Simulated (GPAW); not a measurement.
# MoP: convergence and level of theory in optics, part 2 of 2

How far do the settings move the optical read-outs of MoP?

GPAW 26.7.0; DFT, PBE, plane-wave PAW (GPAW data sets), scalar-relativistic, RPA, optical limit.

So far. Step 5 (Carrier damping, 0.4 eV): The conductivity's main peak above 1 eV stays at 6.24 eV, at about the same cost with the bands' step included (this step alone took 19 s, against 19 s). The two runs hold different numbers of directions, so their times don't compare closely. Step 6 (ALDA kernel): The conductivity's main peak above 1 eV stays at 6.24 eV, at about the same cost with the bands' step included (this step alone took 19 s, against 19 s).

## (7) Tetrahedron sum (continued)

The runs together. The Im ε by photon energy; read off at these points:

| photon energy (eV) | base run | tetrahedron sum |
| --- | --- | --- |
| 1.0 | 13.3 | 13.9 |
| 2.0 | 14.9 | 15.4 |
| 2.5 | 18.2 | 16.8 |
| 3.0 | 15.5 | 16.1 |
| 4.0 | 7.23 | 7.83 |
| 5.0 | 13.7 | 13.9 |
| 6.0 | 15.1 | 14.8 |
| 6.2 | 16.0 | 15.8 |
| 7.0 | 11.0 | 11.2 |
| 8.0 | 4.96 | 4.75 |
| 9.0 | 4.09 | 4.05 |
| 9.8 | 5.80 | 5.51 |
| 10.0 | 5.31 | 5.40 |
| 11.0 | 4.18 | 4.29 |
| 12.0 | 3.68 | 3.65 |
| 13.0 | 2.54 | 2.54 |
| 14.0 | 1.58 | 1.58 |
| 15.0 | 0.951 | 0.959 |
| 16.0 | 0.865 | 0.853 |
| 17.0 | 0.596 | 0.589 |
| 18.0 | 0.592 | 0.583 |
| 19.0 | 0.469 | 0.457 |

The conductivity's main peak above 1 eV goes from 6.24 to 6.29 eV, at about the same cost with the bands' step included (this step alone took 25 s, against 19 s). The two runs hold different numbers of directions, so their times don't compare closely.

## (8) Coarser mesh, 12×12×12

The spectrum is a sum over the zone, so the mesh is the first thing to converge.

This step: DFT, PBE, plane-wave PAW (GPAW data sets), scalar-relativistic, bands at fixed density (GPAW 26.7.0).

nscf.py

```python
from ase.dft.bandgap import bandgap
from gpaw import GPAW, FermiDirac

calc = GPAW('gs.gpw').fixed_density(kpts={'size': (12, 12, 12), 'gamma': True}, nbands=33, convergence={'bands': 27},
                                    occupations=FermiDirac(0.05), txt='nscf.txt')
print('gap (eV)', bandgap(calc, output=None)[0])
print('direct gap (eV)', bandgap(calc, direct=True, output=None)[0])
print('top band over the Fermi level (eV)', min(calc.get_eigenvalues(kpt=k)[26] for k in range(len(calc.get_ibz_k_points()))) - calc.get_fermi_level())
calc.write('full.gpw', mode='all')
```

Launch:

```bash
$ OMP_NUM_THREADS=1 python nscf.py
```

Numbers of over 12 decimals in the logs are rounded to 6 here.

What it wrote:

```text
Diagonalizing LCAO Hamiltonian
Converting LCAO to pw mode
convergence criteria:
- Maximum integral of absolute [eigenst]ate change: 4e-08 eV^2 / valence electron
maximum number of iterations: 150

SCF iterations
|iter     |      energy | eigst |  dens |
|iter:   1||             | +2.97 |       |
|iter:   2||             | +0.89 |       |
|iter:   3||             | -0.90 |       |
|iter:   4||             | -2.59 |       |
|iter:   5||             | -4.23 |       |
|iter:   6||             | -5.78 |       |
|iter:   7||             | -7.21 |       |
|iter:   8||             | -7.98c|       |
SCF steps: 8
  __  _  _
 | _ |_)|_||  |
 |__||  | ||/\| - 26.7.0

Versions:
  Python: 3.12.14
  ASE:    3.29.0
  Numpy:  2.5.5
  Scipy:  1.18.1
  Libxc:  7.0.0

Input parameters:
  mode=PW(ecut=450.000000),
  convergence={'bands': 27},
  gpts=array([16, 16, 16]),
  kpts=MonkhorstPack(size=(12, 12, 12), gamma=True),
  maxiter=150,
  nbands=33,
  occupations=Occupations(name='fermi-dirac', width=0.05, fixmagmom=False),
  parallel={},
  xc=XC(name='PBE')

--- standard output ---
gap (eV) 0.0
direct gap (eV) 0.0
top band over the Fermi level (eV) 25.815655
```

It took 38 s on 1 thread of Arm Neoverse V1, shared host; peak memory 0.19 GiB.

## (9) Dielectric function on the coarser mesh, 12×12×12

This step: DFT, PBE, plane-wave PAW (GPAW data sets), scalar-relativistic, RPA, optical limit (GPAW 26.7.0).

df.py

```python
from gpaw.response.df import DielectricFunction

df = DielectricFunction('full.gpw', frequencies={'type': 'nonlinear', 'domega0': 0.03, 'omega2': 8},
                        ecut=30,
                        eta=0.1,
                        nbands=27,
                        rate=0.1,
                        txt='df.txt')
for direction in ['x']:
    df.get_dielectric_function(xc='RPA', direction=direction, filename=f'df_{direction}.csv')
```

Launch:

```bash
$ OMP_NUM_THREADS=1 python df.py
```

What it wrote:

```text
Using integrator: PointIntegrator
NonLinearFrequencyDescriptor(from 0.000 to 92.916 eV, 534 points)
Nonperiodic BCs:  [False False False]
Using integrator: PointIntegrator
NonLinearFrequencyDescriptor(from 0.000 to 92.916 eV, 534 points)
Nonperiodic BCs:  [False False False]
Using integrator: PointIntegrator

Calculating chi0 body with:
    Ground state adapter containing:
    Number of spins: 1
    Number of kpoints: 1728
    Number of irreducible kpoints: 133
    Number of completely occupied states: 9
    Number of partially occupied states: 11

[...]
Integral kind: spectral function wings

Calculating drude chi0 with:
    Number of frequency points:534
    Plasma frequency decay rate: 0.1 eV

    Ground state adapter containing:
    Number of spins: 1
    Number of kpoints: 1728
    Number of irreducible kpoints: 133
    Number of completely occupied states: 9
    Number of partially occupied states: 11

Symmetries of q_c:
    Direct symmetries (Uq -> q): 12
    Indirect symmetries (TUq -> q): 12
In total 24 allowed symmetries.

133 groups of equivalent kpoints. 92.303241% reduction.

Integral kind: intraband
Plasma frequency:
[[5.47+0.j 0.  -0.j 0.  +0.j]
 [0.  -0.j 5.47+0.j 0.  +0.j]
 [0.  +0.j 0.  +0.j 6.83+0.j]]
```

The job ended after 8.1 s (1 thread; peak memory 0.22 GiB).

The sum runs over mesh points 0.19 Å⁻¹ apart with no interpolation, so peaks are partly noise of the mesh, and the Drude plasma energy, a sum over the Fermi surface, isn't converged.

The runs together. The Im ε by photon energy; read off at these points:

| photon energy (eV) | base run | dielectric function on the coarser mesh, 12×12×12 |
| --- | --- | --- |
| 0.50 | 46.4 | 46.6 |
| 1.00 | 13.3 | 24.3 |
| 1.50 | 11.2 | 10.3 |
| 2.00 | 14.9 | 17.6 |
| 2.32 | 16.8 | 18.5 |
| 2.50 | 18.2 | 16.4 |
| 3.00 | 15.5 | 17.6 |
| 3.50 | 9.61 | 9.18 |
| 4.00 | 7.23 | 7.56 |
| 4.50 | 7.80 | 8.77 |
| 5.00 | 13.7 | 14.2 |
| 5.50 | 12.3 | 13.4 |
| 6.00 | 15.1 | 15.0 |
| 6.18 | 16.0 | 16.5 |
| 6.23 | 16.1 | 16.5 |
| 6.50 | 14.3 | 13.7 |
| 7.00 | 11.0 | 11.7 |
| 7.50 | 7.92 | 8.18 |
| 8.00 | 4.96 | 5.21 |
| 8.50 | 4.08 | 3.71 |
| 9.00 | 4.09 | 4.07 |
| 9.50 | 4.49 | 4.57 |
| 9.82 | 5.85 | 5.89 |
| 10.00 | 5.31 | 5.53 |
| 10.50 | 4.35 | 4.37 |
| 11.00 | 4.18 | 3.68 |
| 11.50 | 4.20 | 4.19 |
| 12.00 | 3.68 | 3.79 |
| 12.50 | 2.78 | 2.79 |
| 13.00 | 2.54 | 2.38 |
| 13.50 | 2.09 | 2.11 |
| 14.00 | 1.58 | 1.68 |
| 14.50 | 1.24 | 1.19 |
| 15.00 | 0.951 | 0.936 |
| 15.50 | 0.960 | 0.906 |
| 16.00 | 0.865 | 0.823 |
| 16.50 | 0.648 | 0.729 |
| 17.00 | 0.596 | 0.565 |
| 17.50 | 0.532 | 0.516 |
| 18.00 | 0.592 | 0.590 |
| 18.50 | 0.535 | 0.515 |
| 19.00 | 0.469 | 0.518 |
| 19.50 | 0.390 | 0.350 |

## (10) Outcome

* main peak of the optical conductivity above 1 eV, first axis: 6.24 eV

The conductivity's main peak above 1 eV changes by under 1 % in “tetrahedron sum”, “ALDA kernel” and “carrier damping, 0.4 eV”. The carriers' damping of 0.1 eV is typed, not computed; it shapes the response at the lowest energies. The sum runs over mesh points, so small or evenly spaced maxima can still be ripples of the mesh. In this version of GPAW the matrix elements of the optical limit are incomplete, which can lower ε − 1 by up to a tenth where first-row anions or d states rule, and shift it by more in d metals. GPAW's carrier term has the form −ωp²/(ω + i·rate)², which damps like twice the rate and fails at low energy, so the curves leave the lowest energies out.

[Machine, clock and banner lines and Python warnings are left out of the logs.]

[Logs are printed without paths, hosts, clocks, repeated set-up lines and the standing remarks that a program may print on its own settings, such as how far it seeks lower states.]

[Hosts, paths, dates, database ids (printed as entryN), source tags and the programs' standing remarks are cut or masked in the printed files.]
